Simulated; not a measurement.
## CaMgBr4 (model structure): what the settings do to the optical spectrum

Settings are changed, step by step, from a base run on CaMgBr4 (model structure). The cell was made here by substitution or stacking, whether or not such a phase is known. It was built so: 1 of the 2 Ca atoms of the cell replaced by Mg in the Pnnm structure of CaBr2.

Calculated with an electronic-structure code; DFT, PBE, plane-wave PAW, default files, scalar-relativistic, independent-particle optical response without local fields.

Most raw output is cut from this account.

## (1) The structure

The structure is monoclinic, space group P2/m (No. 10). Conventional cell: a = 6.335 Å, b = 4.178 Å, c = 6.611 Å, α = 90.00°, β = 90.00°, γ = 90.00°. Br has 1 Mg at 2.77 Å and 2 Ca at 2.78 Å nearest. Nearest to Br lie 1 Ca at 2.77 Å and 2 Mg at 2.78 Å. Nearest to Ca lie 6 Br at 2.77 to 2.78 Å. Mg has 6 Br at 2.77 to 2.78 Å nearest. 1 of the 2 Ca atoms of the cell replaced by Mg in the Pnnm structure of CaBr2. Farther neighbours and most contacts between anions are not listed.

## (2) Relaxation

Spectra hang on bond lengths, so the cell is first brought to its minimum.

This step: DFT, PBE, plane-wave PAW, default files, scalar-relativistic, relaxation.

Input file input.yaml:

```yaml
crystal:
  lattice:
    - [6.33472596, 0.0, 0.0]
    - [0.0, 6.61085998, 0.0]
    - [0.0, 0.0, 4.17760937]
  atoms:
    - { symbol: Br, position: [0.225, 0.825, 0.5] }
    - { symbol: Br, position: [0.775, 0.175, 0.5] }
    - { symbol: Br, position: [0.725, 0.675, 0.0] }
    - { symbol: Br, position: [0.275, 0.325, 0.0] }
    - { symbol: Ca, position: [0.0, 0.0, 0.0] }
    - { symbol: Mg, position: [0.5, 0.5, 0.5] }
kpoints:
  mp_grid: { grid: [4, 4, 6] }
scf:
  occupations: { method: fermi_dirac, width: 0.05 }
hamiltonian:
  xc: pbe
  pseudopotentials: { kind: paw }
output:
  forces: true
  stress: true
relax:
  f_tol: 0.02
  max_steps: 50
  cell: {}
```

The run is started by

```
dft run input.yaml --threads 2 --pin off --max-ram 5120MiB --backend cpu --events-out ev --progress --plain --runs-dir out
```

Wall time 41 s (2 threads of Intel Xeon Platinum 8259CL at 2.50GHz (Skylake/Cascade Lake), shared host); peak memory 0.59 GiB.

Relaxation path:

```csv
step,energy less that of the first step (eV),largest force component (eV/Å),pressure (GPa),volume (Å³)
1,0.0000,0.6991,1.84,174.95
2,-0.1310,0.4749,-0.14,185.28
3,-0.2354,0.0703,-0.16,183.82
4,-0.2377,0.0310,-0.03,183.21
5,-0.2388,0.0190,0.03,182.95
6,-0.2393,0.0052,0.02,182.58
7,-0.2395,0.0012,0.00,182.88
8*,-0.2399,0.0012,0.00,182.88
```

Relaxation steps marked * repeat the geometry before them on a plane-wave basis chosen anew for their cell, so energy and pressure can jump there.

Forces are held to the 4 operations that the run works with; a distortion that breaks them can't arise in this run.

```csv
cell as run,before,after,change
a (Å),6.335,6.498,+2.6 %
b (Å),6.611,6.795,+2.8 %
c (Å),4.178,4.142,-0.9 %
γ (°),90.00,89.75,-0.3 %
volume (Å³/atom),29.16,30.48,+4.5 %
```

The atoms that moved most (Å, as changes of fractional coordinates times the final cell):

```csv
atom,dx,dy,dz,length
Br4,0.056,0.115,0.000,0.128
Br3,-0.056,-0.115,0.000,0.128
Br1,0.113,-0.030,0.000,0.117
Br2,-0.113,0.030,0.000,0.117
```

The relaxed structure:

```xyz
6
Lattice="6.4983 0.0144 0.0000 0.0150 6.7945 0.0000 0.0000 0.0000 4.1419" Properties=species:S:1:pos:R:3 pbc="T T T"
Br    1.5873    5.5782    2.0709
Br    4.9260    1.2307    2.0709
Br    4.6650    4.4813    0.0000
Br    1.8483    2.3276    0.0000
Ca    0.0000    0.0000    0.0000
Mg    3.2567    3.4044    2.0709
```

The relaxation ends with a largest force component of 0.0012 eV/Å and a pressure of 0.00 GPa.

## (3) Spectrum

The spectrum is a sum over vertical transitions between filled and empty bands at the fixed density, so many empty bands are needed.

This step: DFT, PBE, plane-wave PAW, default files, scalar-relativistic, independent-particle optical response without local fields.

Input file input.yaml:

```yaml
crystal:
  lattice:
    - [6.4983153679, 0.0143872806, 0.0]
    - [0.0150144297, 6.7945055753, 0.0]
    - [0.0, 0.0, 4.1418913402]
  atoms:
    - { symbol: Br, position: [0.2423716921, 0.8204793598, 0.5] }
    - { symbol: Br, position: [0.7576283079, 0.1795206402, 0.5] }
    - { symbol: Br, position: [0.7163591357, 0.6580334204, 0.0] }
    - { symbol: Br, position: [0.2836408643, 0.3419665796, 0.0] }
    - { symbol: Ca, position: [0.0, 0.0, 0.0] }
    - { symbol: Mg, position: [0.5, 0.5, 0.5] }
kpoints:
  mp_grid: { grid: [4, 4, 6] }
scf:
  occupations: { method: fixed }
hamiltonian:
  xc: pbe
  pseudopotentials: { kind: paw }
output:
  optics:
    e_range: [0, 20]
    de: 0.05
    sigma: 0.1
    nscf_kmesh: { grid: [4, 4, 6] }
    bands: auto
```

It took 2 min on 2 threads; peak memory 2 GiB; 4.1 min of CPU time.

This step gave:

| Item | Value |
| --- | --- |
| electronic dielectric constant ε∞, mean over x, y and z (by symmetry where fewer were run) | 3.698 |
| absorption onset, first axis (α over 10⁴ cm⁻¹, or the direct gap if that lies higher) | 3.680 eV |
| main peak of Im epsilon, first axis | 6.846 eV |
| photocurrent from vertical transitions in a film 500 nm thick on a perfect mirror (two passes), AM1.5G, no front reflection, all carriers collected | 0.2127 mA/cm² |
| least direct gap on the mesh | 3.582 eV |
| bands summed | 121 |
| spectra valid up to | 33.70 eV |
| program's estimate of the k-sum error in Im epsilon | 0.15 % |
| electrons in the f-sum | 37.77 |

The Im ε has structure finer than the step of the table below, so its rows give means over 0.5 eV, whole bins alone (the curve runs from 0 to 20 eV). Peaks (eV: height): E ∥ x 5.85: 5.49, 6.85: 6.17, 9.65: 4.28; E ∥ y 6.85: 6.30, 9.70: 4.02; E ∥ z 5.75: 7.02, 7.40: 6.83.

Im ε against photon energy; means over each step:

```csv
photon energy (eV),E ∥ x,E ∥ y,E ∥ z
3.0,0,0,0
3.5,0.0376,0.0294,8.4e-4
4.0,0.455,0.392,0.108
4.5,0.738,0.548,0.253
5.0,1.61,1.44,0.983
5.5,2.85,3.15,4.68
6.0,4.38,4.31,4.73
6.5,4.51,5.22,4.34
7.0,5.54,5.50,5.61
7.5,5.29,4.78,5.92
8.0,4.40,4.27,5.13
8.5,3.14,3.17,4.69
9.0,3.41,3.52,3.68
9.5,4.04,3.67,3.42
10.0,3.86,3.76,3.51
10.5,3.67,3.61,3.55
11.0,3.05,3.40,3.19
11.5,2.74,3.15,2.60
12.0,2.22,2.25,2.13
12.5,1.73,1.80,1.66
13.0,1.34,1.32,1.29
13.5,1.35,1.13,1.10
14.0,1.12,1.06,0.938
14.5,0.916,0.955,0.823
15.0,0.879,0.817,0.746
15.5,0.822,0.744,0.782
16.0,0.800,0.703,0.755
16.5,0.711,0.658,0.645
17.0,0.644,0.633,0.658
17.5,0.602,0.613,0.687
18.0,0.553,0.577,0.560
18.5,0.485,0.537,0.483
19.0,0.437,0.490,0.415
19.5,0.398,0.436,0.370
```

## (4) Line shape, Methfessel-Paxton

The broadening is typed; it stands in for lifetimes and for the finite mesh, and it sets peak heights.

Changes to input.yaml since step 3:

```diff
@@ -23,3 +23,4 @@
     de: 0.05
-    sigma: 0.1
+    sigma: 0.05
+    scheme: methfessel_paxton
     nscf_kmesh: { grid: [4, 4, 6] }
```

Run time: 4.1 min. Hardware: 2 threads; peak memory 2 GiB; 8.2 min of CPU time.

This step gave:

```
electronic dielectric constant ε∞, mean over x, y and z (by symmetry where fewer were run)                                                          : 3.697
absorption onset, first axis (α over 10⁴ cm⁻¹, or the direct gap if that lies higher)                                                               : 3.689 eV
main peak of Im epsilon, first axis                                                                                                                 : 6.833 eV
photocurrent from vertical transitions in a film 500 nm thick on a perfect mirror (two passes), AM1.5G, no front reflection, all carriers collected : 0.1753 mA/cm²
spectra valid up to                                                                                                                                 : 33.80 eV
program's estimate of the k-sum error in Im epsilon                                                                                                 : 0.05 %
```

The Im ε, E ∥ x has structure finer than the step of the table below, so its rows give means over 1 eV, whole bins alone (the curve runs from 0 to 20 eV). Peaks (eV: height): base run 5.8: 5.49, 6.8: 6.17, 9.7: 4.28; line shape, Methfessel-Paxton 5.8: 6.15, 6.8: 6.60, 7.7: 5.54, 9.7: 4.41.

The runs together, line E ∥ x. Im ε, E ∥ x against photon energy; means over each step:

```csv
photon energy (eV),base run,"line shape, Methfessel-Paxton"
3,5.2e-5,0
4,0.415,0.415
5,1.55,1.53
6,4.08,4.09
7,5.32,5.33
8,4.33,4.32
9,3.46,3.46
10,3.93,3.94
11,3.10,3.10
12,2.25,2.25
13,1.39,1.39
14,1.14,1.14
15,0.873,0.874
16,0.786,0.787
17,0.646,0.645
18,0.550,0.550
19,0.439,0.439
```

ε∞ stays at 3.70, the least direct gap stays at 3.58 eV, the onset goes from 3.68 to 3.69 eV and the main peak hardly moves (6.846 to 6.833 eV), at 2.0 times the base run's time.

## (5) Functional r2SCAN

r2SCAN is a meta-GGA; through the kinetic-energy density it tends to open gaps somewhat over a GGA.

This step: DFT, r2SCAN, plane-wave PAW, default files, scalar-relativistic, independent-particle optical response without local fields.

Changes to input.yaml since step 4:

```diff
@@ -17,3 +17,3 @@
 hamiltonian:
-  xc: pbe
+  xc: r2scan
   pseudopotentials: { kind: paw }
@@ -23,4 +23,3 @@
     de: 0.05
-    sigma: 0.05
-    scheme: methfessel_paxton
+    sigma: 0.1
     nscf_kmesh: { grid: [4, 4, 6] }
```

Elapsed: 4.1 min, on 2 threads; peak memory 2.5 GiB; 8 min of CPU time.

This step gave:

| Item | Value |
| --- | --- |
| electronic dielectric constant ε∞, mean over x, y and z (by symmetry where fewer were run) | 3.353 |
| absorption onset, first axis (α over 10⁴ cm⁻¹, or the direct gap if that lies higher) | 4.412 eV |
| main peak of Im epsilon, first axis | 7.580 eV |
| least direct gap on the mesh | 4.298 eV |
| spectra valid up to | 35.24 eV |
| program's estimate of the k-sum error in Im epsilon | 0.15 % |
| electrons in the f-sum | 39.66 |

The Im ε, E ∥ x has structure finer than the step of the table below, so its rows give means over 0.5 eV, whole bins alone (the curve runs from 0 to 20 eV). Peaks (eV: height): base run 5.85: 5.49, 6.85: 6.17, 9.65: 4.28; functional r2SCAN 6.45: 4.67, 7.60: 5.51, 8.30: 5.33, 10.35: 4.06.

The runs together, line E ∥ x. Table of Im ε, E ∥ x by photon energy; means over each step:

```csv
photon energy (eV),base run,functional r2SCAN
3.0,0,0
3.5,0.0376,0
4.0,0.455,1.8e-4
4.5,0.738,0.189
5.0,1.61,0.489
5.5,2.85,0.962
6.0,4.38,2.12
6.5,4.51,3.92
7.0,5.54,3.53
7.5,5.29,4.96
8.0,4.40,4.67
8.5,3.14,4.88
9.0,3.41,3.47
9.5,4.04,3.05
10.0,3.86,3.70
10.5,3.67,3.87
11.0,3.05,3.68
11.5,2.74,3.27
12.0,2.22,2.76
12.5,1.73,2.43
13.0,1.34,1.99
13.5,1.35,1.49
14.0,1.12,1.31
14.5,0.916,1.31
15.0,0.879,0.992
15.5,0.822,0.906
16.0,0.800,0.870
16.5,0.711,0.841
17.0,0.644,0.776
17.5,0.602,0.706
18.0,0.553,0.629
18.5,0.485,0.583
19.0,0.437,0.534
19.5,0.398,0.465
```

ε∞ goes from 3.70 to 3.35, the least direct gap goes from 3.58 to 4.30 eV, the onset goes from 3.68 to 4.41 eV and the main peak goes from 6.85 to 7.58 eV, at 2.0 times the base run's time.

## (6) Functional revpbe

Against step 3, at the same geometry, the functional changes.

This step: DFT, revPBE, plane-wave PAW, default files, scalar-relativistic, independent-particle optical response without local fields.

Changes to input.yaml since step 5:

```diff
@@ -17,3 +17,3 @@
 hamiltonian:
-  xc: r2scan
+  xc: revpbe
   pseudopotentials: { kind: paw }
```

Total energies of two functionals don't compare.

It took 2.3 min on 2 threads; peak memory 2 GiB; 4.5 min of CPU time.

Numbers from this step:

| Property | Result |
| --- | --- |
| electronic dielectric constant ε∞, mean over x, y and z (by symmetry where fewer were run) | 3.602 |
| absorption onset, first axis (α over 10⁴ cm⁻¹, or the direct gap if that lies higher) | 3.849 eV |
| main peak of Im epsilon, first axis | 6.921 eV |
| least direct gap on the mesh | 3.748 eV |
| spectra valid up to | 33.89 eV |
| electrons in the f-sum | 37.76 |

The Im ε, E ∥ x has structure finer than the step of the table below, so its rows give means over 0.5 eV, whole bins alone (the curve runs from 0 to 20 eV). Peaks (eV: height): base run 5.85: 5.49, 6.85: 6.17, 9.65: 4.28; functional revpbe 5.90: 5.25, 6.90: 6.05, 7.60: 5.27, 9.85: 4.26.

The runs together, line E ∥ x. The Im ε, E ∥ x by photon energy; means over each step:

```csv
photon energy (eV),base run,functional revpbe
3.0,0,0
3.5,0.0376,0.00140
4.0,0.455,0.286
4.5,0.738,0.628
5.0,1.61,1.23
5.5,2.85,2.34
6.0,4.38,4.34
6.5,4.51,4.08
7.0,5.54,5.44
7.5,5.29,5.00
8.0,4.40,4.38
8.5,3.14,3.26
9.0,3.41,3.24
9.5,4.04,3.90
10.0,3.86,3.97
10.5,3.67,3.79
11.0,3.05,3.23
11.5,2.74,2.85
12.0,2.22,2.39
12.5,1.73,1.87
13.0,1.34,1.42
13.5,1.35,1.39
14.0,1.12,1.21
14.5,0.916,0.951
15.0,0.879,0.914
15.5,0.822,0.841
16.0,0.800,0.821
16.5,0.711,0.740
17.0,0.644,0.661
17.5,0.602,0.610
18.0,0.553,0.562
18.5,0.485,0.489
19.0,0.437,0.433
19.5,0.398,0.394
```

ε∞ goes from 3.70 to 3.60, the least direct gap goes from 3.58 to 3.75 eV, the onset goes from 3.68 to 3.85 eV and the main peak goes from 6.85 to 6.92 eV, at about the same cost.

## (7) Sum at the mesh points, shifted, 4×4×6

How good is the plain sum over mesh points?

This step: DFT, PBE, plane-wave PAW, default files, scalar-relativistic, independent-particle optical response without local fields.

Changes to input.yaml since step 6:

```diff
@@ -17,3 +17,3 @@
 hamiltonian:
-  xc: revpbe
+  xc: pbe
   pseudopotentials: { kind: paw }
@@ -24,3 +24,4 @@
     sigma: 0.1
-    nscf_kmesh: { grid: [4, 4, 6] }
+    nscf_kmesh: { grid: [4, 4, 6], shift: [0.5, 0.5, 0.5] }
+    kdotp_interpolation: "off"
     bands: auto
```

It took 39 s on 2 threads; peak memory 0.74 GiB.

This step gave:

```
electronic dielectric constant ε∞, mean over x, y and z (by symmetry where fewer were run) : 3.696
least direct gap on the mesh                                                               : 3.972 eV
bands summed                                                                               : 117
spectra valid up to                                                                        : 33.22 eV
electrons in the f-sum                                                                     : 37.63
```

The sum runs over mesh points 0.25 Å⁻¹ apart with no interpolation, so peaks are partly noise of the mesh and static values carry its error.

The Im ε, E ∥ x has structure finer than the step of the table below, so its rows give means over 1 eV, whole bins alone (the curve runs from 0 to 20 eV). Peaks (eV: height): base run 5.8: 5.49, 6.8: 6.17, 9.7: 4.28; sum at the mesh points, shifted, 4×4×6 4.2: 1.39, 5.1: 2.78, 5.8: 5.67, 7.0: 6.12, 7.7: 5.82, 8.8: 4.20, 9.7: 4.73.

The runs together, line E ∥ x. Table of Im ε, E ∥ x by photon energy; means over each step:

```csv
photon energy (eV),base run,"sum at the mesh points, shifted, 4×4×6"
3,5.2e-5,0
4,0.415,0.443
5,1.55,1.58
6,4.08,4.07
7,5.32,5.25
8,4.33,4.33
9,3.46,3.44
10,3.93,4.00
11,3.10,3.09
12,2.25,2.24
13,1.39,1.37
14,1.14,1.15
15,0.873,0.907
16,0.786,0.757
17,0.646,0.641
18,0.550,0.548
19,0.439,0.461
```

ε∞ stays at 3.70 and the least direct gap goes from 3.58 to 3.97 eV, in 31 % of the base run's time.

## (8) Scissors of 1 eV

A scissors shift moves all empty bands up rigidly, as a cheap stand-in for the quasiparticle correction.

Changes to input.yaml since step 7:

```diff
@@ -24,4 +24,4 @@
     sigma: 0.1
-    nscf_kmesh: { grid: [4, 4, 6], shift: [0.5, 0.5, 0.5] }
-    kdotp_interpolation: "off"
+    scissors: 1.0
+    nscf_kmesh: { grid: [4, 4, 6] }
     bands: auto
```

Wall time 2.3 min (2 threads); peak memory 2 GiB.

Numbers from this step:

* electronic dielectric constant ε∞, mean over x, y and z (by symmetry where fewer were run): 3.399
* absorption onset, first axis (α over 10⁴ cm⁻¹, or the direct gap if that lies higher): 4.661 eV
* main peak of Im epsilon, first axis: 7.846 eV
* least direct gap on the mesh: 4.582 eV
* spectra valid up to: 33.88 eV

The Im ε, E ∥ x has structure finer than the step of the table below, so its rows give means over 0.5 eV, whole bins alone (the curve runs from 0 to 20 eV). Peaks (eV: height): base run 5.85: 5.49, 6.85: 6.17, 9.65: 4.28; scissors of 1 eV 6.85: 5.49, 7.85: 6.17, 10.65: 4.28.

The runs together, line E ∥ x. Table of Im ε, E ∥ x by photon energy; means over each step:

```csv
photon energy (eV),base run,scissors of 1 eV
3.0,0,0
3.5,0.0376,0
4.0,0.455,0
4.5,0.738,0.0376
5.0,1.61,0.455
5.5,2.85,0.738
6.0,4.38,1.61
6.5,4.51,2.85
7.0,5.54,4.38
7.5,5.29,4.51
8.0,4.40,5.54
8.5,3.14,5.29
9.0,3.41,4.40
9.5,4.04,3.14
10.0,3.86,3.41
10.5,3.67,4.04
11.0,3.05,3.86
11.5,2.74,3.67
12.0,2.22,3.05
12.5,1.73,2.74
13.0,1.34,2.22
13.5,1.35,1.73
14.0,1.12,1.34
14.5,0.916,1.35
15.0,0.879,1.12
15.5,0.822,0.916
16.0,0.800,0.879
16.5,0.711,0.822
17.0,0.644,0.800
17.5,0.602,0.711
18.0,0.553,0.644
18.5,0.485,0.602
19.0,0.437,0.553
19.5,0.398,0.485
```

ε∞ goes from 3.70 to 3.40, the least direct gap goes from 3.58 to 4.58 eV, the onset goes from 3.68 to 4.66 eV and the main peak goes from 6.85 to 7.85 eV, at about the same cost.

## (9) Runs side by side

Times are for 2 threads of Intel Xeon Platinum 8259CL at 2.50GHz (Skylake/Cascade Lake), shared host. The runs compared:

```csv
no.,run,"electronic dielectric constant ε∞, mean over x, y and z (by symmetry where fewer were run)",least direct gap on the mesh (eV),time,memory (GiB)
1,spectrum,3.698,3.582,2 min,2.0
2,"line shape, Methfessel-Paxton",3.697,3.582,4.1 min,2.0
3,functional r2SCAN,3.353,4.298,4.1 min,2.5
4,functional revpbe,3.602,3.748,2.3 min,2.0
5,"sum at the mesh points, shifted, 4×4×6 (k not converged)",3.696,3.972,39 s,0.74
6,scissors of 1 eV,3.399,4.582,2.3 min,2.0
```

## (10) Outcome

```yaml
electronic_dielectric_constant_eps_infinity_mean_over_x_y_and_z_by_symmetry_where_fewer_were_run_independent_particles: 3.70
absorption_onset_first_axis_alpha_over_1e4_cm_minus1_or_the_direct_gap_if_that_lies_higher: 3.68 eV
main_peak_of_im_epsilon_first_axis: 6.85 eV
photocurrent_from_vertical_transitions_in_a_film_500_nm_thick_on_a_perfect_mirror_two_passes_am1p5g_no_front_reflection_all_carriers_collected: 0.213 mA/cm²
```

In words: ε∞ moves most in “functional r2SCAN” (-9 %), “scissors of 1 eV” (-8 %) and “functional revpbe” (-3 %). It changes by under 1 % in “sum at the mesh points, shifted, 4×4×6” and “line shape, Methfessel-Paxton”. The absorption coefficient passes 10⁴ cm⁻¹ at 3.68 eV, in the ultraviolet, so the visible is passed. Across the runs of step 9 the electronic dielectric constant ε∞, mean over x, y and z (by symmetry where fewer were run) runs from 3.35 (functional r2SCAN) to 3.70 (spectrum), while the wall time spans a factor of 6.4. Excitons and phonon-assisted transitions are missing, and so are local fields; PBE gaps are as a rule too small, which pulls the onset down and ε∞ up. In the base run ε includes the program's bounded estimate of what the bands above those summed add.

[Logs are printed without paths, hosts, clocks, repeated set-up lines and the standing remarks that a program may print on its own settings, such as how far it seeks lower states.]

[Hosts, paths, dates, database ids (printed as entryN), source tags and the programs' standing remarks are cut or masked in the printed files.]
